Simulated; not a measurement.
# RbBr: photoexcited carriers and the lattice, part 2 of 3

Aim: how do the phonons, stress and gap of RbBr respond when electrons are lifted over the gap? The cell was relaxed beforehand at this level; its volume lies 11.1 % under that of the starting entry.

DFT LDA, scalar-relativistic, plane waves, PAW.

So far, gap on the ground-state mesh (eV): step 2 (tight relaxation) 4.11. The relaxed cell has a = 3.968 Å (conventional setting).

### Step 4. Phonons, excited electrons 0 e/cell

The force constants come from forces on displaced atoms.

The input, input.yaml:

```yaml
crystal:
  lattice:
    - [3.9675087242, 0.0, 0.0]
    - [0.0, 3.9675087242, 0.0]
    - [0.0, 0.0, 3.9675087242]
  atoms:
    - { symbol: Rb, position: [0.0, 0.0, 0.0] }
    - { symbol: Br, position: [0.5, 0.5, 0.5] }
kpoints:
  mp_grid: { grid: [8, 8, 8] }
hamiltonian:
  xc: lda
scf:
  occupations: { method: fermi_dirac, width: 0.05 }
  n_extra_bands: 8
output:
  eigenvalues: true
phonons:
  method: fd
  supercell: [2, 2, 2]
  temperatures: { t_max: 1000, t_step: 50 }
  qpath:
    path:
      - [[0.0, 0.0, 0.0], [0.0, 0.5, 0.0], [0.5, 0.5, 0.0], [0.0, 0.0, 0.0], [0.5, 0.5, 0.5], [0.0, 0.5, 0.0]]
      - [[0.5, 0.5, 0.5], [0.5, 0.5, 0.0]]
    npoints: 10
```

On the command line:

```bash
> dft run input.yaml --threads 4 --pin off --max-ram 8192MiB --backend cpu --events-out ev --progress --plain --runs-dir out
```

Numbers of over 12 decimals in the logs are rounded to 6 here.

What it wrote:

```text
[...]
Crystal: 16 atoms, lattice volume = 499.624 Å³
Basis set: ecut = 420 eV, 9771 PW (Γ)
Bands: 128, of which v1, the nominal top of the filled ones, is band 64 counted from 1 (63 counted from 0)
Symmetry: 384 space group operations
k-points: 10 of 64
[...]
SCF iter   1: F=—  HF=-46945.019429 eV  |F-HF|=—  |Δ(HF+E_count)|=         —  Δρ=3.39e-8  dr2=1.60e-12  ethr=1.00e-12  ⟨swp⟩=3.0  Hψ=2842  notcnv=0  defer=3
[...]
SCF iter   2: F=-46945.019429 eV  HF=-46945.019429 eV  |F-HF|=7.28e-12  |Δ(HF+E_count)|=  1.46e-11  Δρ=1.66e-8  dr2=2.89e-13  ethr=1.00e-12  ⟨swp⟩=4.2  Hψ=2275  notcnv=0
SCF 1 converged in 2 iterations: F = -46945.019429 eV  dr2 = 2.89e-13
[...]
Crystal: 2 atoms, lattice volume = 62.453 Å³
Basis set: ecut = 420 eV, 1213 PW (Γ), exchange–correlation on 54×54×54 points (8 copies of the dense FFT grid, shifted against one another)
Bands: 16, of which v1, the nominal top of the filled ones, is band 8 counted from 1 (7 counted from 0)
Symmetry: 48 space group operations
k-points: 35 of 512
[...]
SCF iter   2: F=-5868.127422 eV  HF=-5868.127422 eV  |F-HF|=1.09e-11  |Δ(HF+E_count)|=   5.04e-8  Δρ=1.47e-7  dr2=1.13e-11  ethr=1.00e-12  ⟨swp⟩=7.2  Hψ=2624  notcnv=0
SCF 2 converged in 2 iterations: F = -5868.127422 eV  dr2 = 1.13e-11
[...]
k-points: 75 of 512 (irreducible under 8 space group operations, time reversal used)
[...]
SCF iter   2: F=-5868.127422 eV  HF=-5868.127422 eV  |F-HF|=7.37e-11  |Δ(HF+E_count)|=   4.13e-8  Δρ=3.02e-7  dr2=8.85e-11  ethr=1.00e-12  ⟨swp⟩=11.3  Hψ=8391  notcnv=0
SCF 3 converged in 2 iterations: F = -5868.127422 eV  dr2 = 8.85e-11
DFPT response loops at Γ: preconditioner auto → none (the input reference at scf.mixing.eps_inf says where Resta's filter doesn't serve); β = 0.50; Broyden in place of MSR1
Symmetry: 6 space group operations
k-points: 13 of 64 (time reversal used)
[...]
SCF iter   1: F=—  HF=-46945.019428 eV  |F-HF|=—  |Δ(HF+E_count)|=         —  Δρ=3.42e-5  dr2=1.35e-5  ethr=3.60e-9  ⟨swp⟩=4.0  Hψ=6400  notcnv=0  defer=20
eigensolver tolerance schedule calibrated: the retry pair's looser diagonalisation under-reported the residual by θ = 0.66 (0.11/decade); ethr = c·dr2/N_el runs at the constant in force after the calibration composes with the one it found (an armed cap, an earlier calibration), c = 8.1e-2
SCF iter   2: F=—  HF=-46945.019424 eV  |F-HF|=—  |Δ(HF+E_count)|=   4.47e-6  Δρ=1.05e-5  dr2=1.17e-6  ethr=3.60e-9  ⟨swp⟩=2.0  Hψ=1566  notcnv=0  defer=20
[...]
SCF iter   6: F=-46945.019423 eV  HF=-46945.019423 eV  |F-HF|=0.00e0  |Δ(HF+E_count)|=  2.91e-11  Δρ=2.63e-8  dr2=4.49e-12  ethr=1.00e-12  ⟨swp⟩=6.2  Hψ=5629  notcnv=0
SCF 4 converged in 6 iterations: F = -46945.019423 eV  dr2 = 4.49e-12
[...]
SCF iter   7: F=-46945.019423 eV  HF=-46945.019423 eV  |F-HF|=0.00e0  |Δ(HF+E_count)|=  7.28e-12  Δρ=8.31e-9  dr2=3.21e-13  ethr=1.00e-12  ⟨swp⟩=5.0  Hψ=4834  notcnv=0
SCF 5 converged in 7 iterations: F = -46945.019423 eV  dr2 = 3.21e-13
SCF converged after 2 iterations
Free energy (F): -46945.019429 eV
[...]
Internal energy: -46945.019429 eV  (E = F + TS)
E sigma→0 (E₀):  -46945.019429 eV
Fermi energy:    5.603656 eV
[...]
--- Band table (eV; the first three rows and the last of 10) ---
  k-point 0: bands = [... 60 lower, 3.3290, 3.4835, 3.4835, 3.4835, 7.5954, 8.5087, 8.5087, 8.5087, ... 60 higher]
  k-point 1: bands = [... 60 lower, 3.3081, 3.3081, 3.4353, 3.4353, 8.0551, 8.7631, 8.7941, 8.7941, ... 60 higher]
  k-point 2: bands = [... 60 lower, 3.3244, 3.3244, 3.3244, 3.3244, 9.0435, 9.0435, 9.1414, 9.1414, ... 60 higher]
  k-point 9: bands = [... 60 lower, 2.5478, 2.5478, 2.5478, 2.5478, 10.6697, 10.6697, 10.6697, 10.6697, ... 60 higher]
--- Phonons: 2 displaced members + reference (amplitude 0.0025 Å, Σ member SCF iterations 13) ---
  symmetry images taken by strict's conditions (phonons.symmetry_images: auto; settled by no image being taken that strict refuses)
  ASR residual: 2.239e-3 → 0.000e0 eV/Å²; symmetrization residual: 1.470e-5 eV/Å²
  largest component of a force at the reference: 4.4e-29 eV/Å
  ASR residual per site (eV/Å²): 6.08e-6 2.24e-3
  Γ frequencies (cm⁻¹): 0.00 0.00 0.00 88.60 88.60 88.60
  Unit cell's response to a homogeneous field, on a k mesh of 8×8×8: 1 representative field direction (Σ response iterations 7)
  ε∞ (high-frequency dielectric tensor):
        3.166453    -0.000000    -0.000000
        0.000000     3.166453     0.000000
       -0.000000     0.000000     3.166453
  ε⁰ (static dielectric tensor): not given — the deck does not say what the cell's rigid motions are, and on a molecule in a box or a wire the rigid rotations would enter the sum over the modes at Γ. For a crystal or a slab, whose only rigid motions are the translations, set phonons.rigid_motions: translations.
  Born effective charges Z* (e; rows j = field, columns β = displacement):
    site 0:
         1.22875    0.00000    0.00000
        -0.00000    1.22875    0.00000
        -0.00000    0.00000    1.22875
    site 1:
        -1.22875   -0.00000   -0.00000
         0.00000   -1.22875    0.00000
         0.00000    0.00000   -1.22875
  Z* charge neutrality: 2.541e-5 e pre-enforcement
  k-mesh period / interband length: 31.7 Å / 1.76 Å = 18.05 at k = (0.0000, 0.0000, 0.0000), direct gap 4.266 eV — 14 or more, which is no proof of convergence
  optical modes at Γ without the LO–TO term, one row a degenerate level:
      ω (cm⁻¹)  modes    IR ((D/Å)²/amu)
         88.60      3             2.5305
  optical modes at Γ + LO–TO along q̂ = [1.0000, 0.0000, 0.0000]:
      ω (cm⁻¹)  modes    IR ((D/Å)²/amu)
         88.60      2             1.6870
        130.18      1             0.8435
  optical modes at Γ + LO–TO along q̂ = [0.0000, 1.0000, 0.0000]:
      ω (cm⁻¹)  modes    IR ((D/Å)²/amu)
         88.60      2             1.6870
        130.18      1             0.8435
  optical modes at Γ + LO–TO along q̂ = [0.0000, 0.0000, 1.0000]:
      ω (cm⁻¹)  modes    IR ((D/Å)²/amu)
         88.60      2             1.6870
        130.18      1             0.8435
  density of states and harmonic sums: on the 16×16×16 q-mesh, interpolated from the force constants of a 2×2×2 supercell (with the dipole–dipole term)
  largest difference from the sums on the solved wave vectors: F 9.14e-2 eV, S 1.24e-4 and C_V 3.22e-5 eV/K
  zero-point energy: 0.028229 eV/cell   skipped modes (ω ≤ 0): 3   left out of the sums: 1.22e-4 of the cell's modes: C_V's classical limit lies that fraction below 3 k_B per atom; for a crystal, a wire or a layer, F and S can be off by more, and a phonons.interpolated_qmesh denser along its periods is the remedy for the sampling
```

Run time: 33 s. Hardware: 4 threads of Intel Xeon Platinum 8488C (Sapphire Rapids), shared host; peak memory 1.9 GiB; 2 min of CPU time.

Numbers from this step:

- free energy: -46945.0194 eV
- supercell atoms: 16
- Γ frequencies: 0, 0, 0, 88.6, 88.6, 88.6 cm⁻¹ (negative: imaginary), no LO-TO term
- ε static absent: rigid_motions_undeclared
- lowest on path: 0 cm⁻¹
- zero point energy: 0.02823 eV/cell
- point group: m-3m
- unstable on mesh: no
- share imaginary: 0
- highest frequency: 129.9 cm⁻¹
- mean frequency: 75.9 cm⁻¹
- Debye temperature moment2: 146 K, from the second moment of the spectrum
- log mean frequency: 72.5 cm⁻¹

LO-TO term included. The phonon branches at the labelled points (cm⁻¹):

```
    point  branch 1  branch 2  branch 3  branch 4  branch 5  branch 6
        Γ         0         0         0        89        89       130
  halfway        32        32        61        82        82       125
        X        58        58        65        65       104       105
  halfway        56        62        66        72        99       102
        M        54        59        65        65       105       105
  halfway        41        46        75        76        98       104
        Γ         0         0         0        89        89       130
  halfway        53        53        82        91        91        91
        R        80        80        80        92        92        92
  halfway        65        68        70        77        96       100
        X        58        58        65        65       104       105
jump to R        80        80        80        92        92        92
  halfway        68        70        70        77       100       100
        M        54        59        65        65       105       105
```

The phonon branches as a text plot (rows in cm⁻¹):

```
    127 |****                   ****
    122 |    *                 *    *
    117 |     *
    111 |      *              *      **
    106 |       **    ****   *                          **    ***
    100 |         ****   *****         *           ******   **
     95 |      *          *** **         *****  ******    **
     90 |**                     ******************        *
     84 |  **             ***  **       *         *        **
     79 |    **              **          **  ***** **     *  *
     73 |    **    **    *   *         *   **    *** *     **
     68 |      * ** *** * ***              *      *******    ***
     62 |   *   ****** ***    *          **         **** *    ***
     57 |      ********** *          **                ***     **
     52 |             *******  *        *
     46 |     *            ***         *
     41 |    *               **     *
     35 |  *                  * *    **
     30 |   *                  *
     24 | *                    *    *
     19 |  *                    ** *
     14 |**                        *
      8 |*                       *
      3 |                         *
         Γ      X      M          Γ            R        X|R     M
```

Tetrahedra on 16 16 16, mean over bins of 1 cm⁻¹. Table of phonon density of states by wavenumber; read off at these points:

wavenumber (cm⁻¹), phonon density of states (1/cm⁻¹/cell) and a bar:
```
     2.50      0.000 
     5.00      0.000 
     7.50      0.000 
    10.00      0.001 
    12.50      0.002 
    15.00      0.002 
    17.50      0.003 #
    20.00      0.004 #
    22.50      0.006 #
    25.00      0.007 #
    27.50      0.009 ##
    30.00      0.011 ##
    32.50      0.014 ###
    35.00      0.017 ###
    37.50      0.020 ####
    40.00      0.024 #####
    42.50      0.029 ######
    45.00      0.034 #######
    47.50      0.040 ########
    50.00      0.049 ##########
    52.50      0.061 ############
    54.50      0.095 ###################
    55.00      0.092 ##################
    57.50      0.082 ################
    60.00      0.083 #################
    62.50      0.094 ###################
    65.00      0.114 #######################
    67.50      0.113 #######################
    70.00      0.120 ########################
    72.50      0.136 ###########################
    75.00      0.107 ######################
    77.50      0.086 #################
    80.00      0.084 #################
    82.50      0.077 ################
    85.00      0.069 ##############
    87.50      0.058 ############
    90.00      0.062 ############
    92.50      0.072 ###############
    95.00      0.097 ###################
    96.50      0.123 #########################
    97.50      0.114 #######################
   100.00      0.113 #######################
   102.50      0.149 ##############################
   105.00      0.041 ########
   107.50      0.024 #####
   110.00      0.019 ####
   112.50      0.016 ###
   115.00      0.014 ###
   117.50      0.012 ##
   120.00      0.010 ##
   122.50      0.008 ##
   125.00      0.007 #
   127.50      0.004 #
   130.00      0.000
```

The highest branch reaches 130 cm⁻¹ on this path, at Γ. No branch goes imaginary on this path.

### Step 5. Self-consistent run, excited carriers

input.yaml, the sections that differ from step 4:

```yaml
scf:
  occupations: { method: fermi_dirac, width: 0.05, conduction_electrons: 0.04 }
  n_extra_bands: 8
output:
  forces: true
  stress: true
  eigenvalues: true
  populations: true
# crystal, kpoints, hamiltonian: as in step 4
# phonons: removed
```

What it wrote:

```text
[...]
Crystal: 2 atoms, lattice volume = 62.453 Å³
Basis set: ecut = 420 eV, 1213 PW (Γ)
Bands: 17, of which v1, the nominal top of the filled ones, is band 8 counted from 1 (7 counted from 0)
Symmetry: 48 space group operations
[...]
k-points: 35 of 512
[...]
k-point 1: bands = [... 4 lower, -5.3172, 2.8780, 3.2552, 3.2552, 8.0426, 8.7613, 9.0652, 13.5302, ... 5 higher]
  k-point 2: bands = [... 4 lower, -5.2891, 2.1285, 3.2035, 3.2035, 9.0305, 9.1410, 10.1532, 13.4040, ... 5 higher]
  k-point 34: bands = [... 4 lower, -5.6570, 1.7370, 1.7370, 1.7370, 11.8663, 11.8663, 11.8663, 13.2626, ... 5 higher]
--- Löwdin populations: 2 sites ---
  site symbol       q [e]
     0     Rb      8.3197
     1     Br      7.6033
  spilling = 0.004812 (of n_electrons = 16.000000)
[key lines of the parts left out:]
SCF converged after 7 iterations
Free energy (F): -5867.944392 eV
Fermi energy:    5.894150 (holes 3.426595, electrons 8.361706) eV
P = ⅓ Tr σ = 0.4722 GPa (4.722 kbar)
```

It took 0.79 s on 4 threads; peak memory 0.33 GiB; 2.4 s of CPU time.

### Step 6. Phonons, excited electrons 0.04 e/cell

input.yaml, the sections that differ from step 5:

```yaml
output:
  eigenvalues: true
phonons:
  method: fd
  supercell: [2, 2, 2]
  temperatures: { t_max: 1000, t_step: 50 }
  qpath:
    path:
      - [[0.0, 0.0, 0.0], [0.0, 0.5, 0.0], [0.5, 0.5, 0.0], [0.0, 0.0, 0.0], [0.5, 0.5, 0.5], [0.0, 0.5, 0.0]]
      - [[0.5, 0.5, 0.5], [0.5, 0.5, 0.0]]
    npoints: 10
# crystal, kpoints, hamiltonian, scf: as in step 5
```

What it wrote:

```text
[...]
Crystal: 2 atoms, lattice volume = 62.453 Å³
Basis set: ecut = 420 eV, 1213 PW (Γ)
Bands: 17, of which v1, the nominal top of the filled ones, is band 8 counted from 1 (7 counted from 0)
Symmetry: 48 space group operations
k-points: 35 of 512
[...]
SCF iter   1: F=—  HF=-5868.535625 eV  |F-HF|=—  |Δ(HF+E_count)|=         —  Δρ=3.33e-2  dr2=1.40e0  ethr=3.10e-3  ⟨swp⟩=9.2  Hψ=4097  notcnv=0
[...]
k-point 2: bands = [... 4 lower, -21.3197, -21.3197, -21.2883, -21.2883, -9.4912, -9.4912, -9.3735, -9.3735, ... 124 higher]
  k-point 9: bands = [... 4 lower, -21.3205, -21.3205, -21.3205, -21.3205, -9.3511, -9.3511, -9.3511, -9.3511, ... 124 higher]
[...]
ASR residual: 2.122e-3 → 0.000e0 eV/Å²; symmetrization residual: 5.571e-5 eV/Å²
  largest component of a force at the reference: 4.5e-29 eV/Å
  ASR residual per site (eV/Å²): 2.54e-4 2.12e-3
  Γ frequencies (cm⁻¹): 0.00 0.00 0.00 89.32 89.32 89.32
[...]
[key lines of the parts left out:]
SCF converged after 2 iterations
Free energy (F): -46943.555135 eV
Fermi energy:    5.894120 (holes 3.426533, electrons 8.361707) eV
```

It took 30 s on 4 threads; peak memory 1.9 GiB; 1.9 min of CPU time.

No LO-TO term. Phonon branches along the path, in cm⁻¹:

```
    point  branch 1  branch 2  branch 3  branch 4  branch 5  branch 6
        Γ         0         0         0        89        89        89
  halfway        32        32        60        82        82        96
        X        58        58        65        65        89        99
  halfway        56        62        63        65        96       100
        M        54        62        63        63       105       105
  halfway        41        47        74        76        81        99
        Γ         0         0         0        89        89        89
  halfway        55        55        67        83        92        92
        R        79        79        79        89        89        89
  halfway        60        63        70        77        95        98
        X        58        58        65        65        89        99
jump to R        79        79        79        89        89        89
  halfway        68        69        69        77        99        99
        M        54        62        63        63       105       105
```

The phonon branches as a text plot (rows in cm⁻¹):

```
    102 |           *********                                 ***
     98 |   *********    *   **                    *******  **
     94 |  *      **      *    *        *  **    ******    *
     89 |**    ***              ******** ********      ****
     85 |  *               ** ***   *   *        **        *
     81 |   **               **      **       ***  *      * *
     76 |     *              *         *    **  *** *     ** *
     72 |                 ****                   * * **    **
     68 |    * *         **            **  **     **** **    **
     63 |       **********    *          **        *******    ***
     59 |   *   ***      **                         ******    **
     54 |      *   ******* **        ** *                       *
     50 |                 *    *
     46 |     *            ***         *
     41 |                    **     *
     37 |  * *                       **
     33 |   *                 ***
     28 |                      *
     24 | *                     *   *
     20 |  *                    *  *
     15 | *                      *
     11 |*                       * *
      7 |*
      2 |                         *
         Γ      X      M          Γ            R        X|R     M
```

Between step 4 and this run (excited electrons 0.04 e/cell) the value for the highest frequency moves from 130 cm⁻¹ to 104 cm⁻¹ (-20 %).

### Step 7. Self-consistent run, excited carriers

input.yaml, the sections that differ from step 6:

```yaml
scf:
  occupations: { method: fermi_dirac, width: 0.05, conduction_electrons: 0.12 }
  n_extra_bands: 8
output:
  forces: true
  stress: true
  eigenvalues: true
  populations: true
# crystal, kpoints, hamiltonian: as in step 6
# phonons: removed
```

What it wrote:

```text
[...]
Crystal: 2 atoms, lattice volume = 62.453 Å³
Basis set: ecut = 420 eV, 1213 PW (Γ)
Bands: 17, of which v1, the nominal top of the filled ones, is band 8 counted from 1 (7 counted from 0)
Symmetry: 48 space group operations
[...]
k-points: 35 of 512
[...]
k-point 1: bands = [... 4 lower, -5.2481, 2.7739, 3.1428, 3.1428, 8.0188, 8.7600, 9.0596, 13.5480, ... 5 higher]
  k-point 2: bands = [... 4 lower, -5.2193, 2.0352, 3.0913, 3.0913, 9.0055, 9.1424, 10.1400, 13.4173, ... 5 higher]
  k-point 34: bands = [... 4 lower, -5.5898, 1.6433, 1.6433, 1.6433, 11.8519, 11.8519, 11.8519, 13.2485, ... 5 higher]
--- Löwdin populations: 2 sites ---
  site symbol       q [e]
     0     Rb      8.3565
     1     Br      7.5483
  spilling = 0.005949 (of n_electrons = 16.000000)
[key lines of the parts left out:]
SCF converged after 7 iterations
Free energy (F): -5867.527190 eV
Fermi energy:    5.973159 (holes 3.234100, electrons 8.712219) eV
P = ⅓ Tr σ = 1.0462 GPa (10.462 kbar)
```

Run time: 0.97 s. Hardware: 4 threads; peak memory 0.32 GiB; 3 s of CPU time.

[end of part 2 of 3]

[Launcher and loader lines and one remark on files are left out of these logs.]

[Logs are printed without paths, hosts, clocks, repeated set-up lines and the standing remarks that a program may print on its own settings, such as how far it seeks lower states.]

[Hosts, paths, dates, database ids (printed as entryN), source tags and the programs' standing remarks are cut or masked in the printed files.]
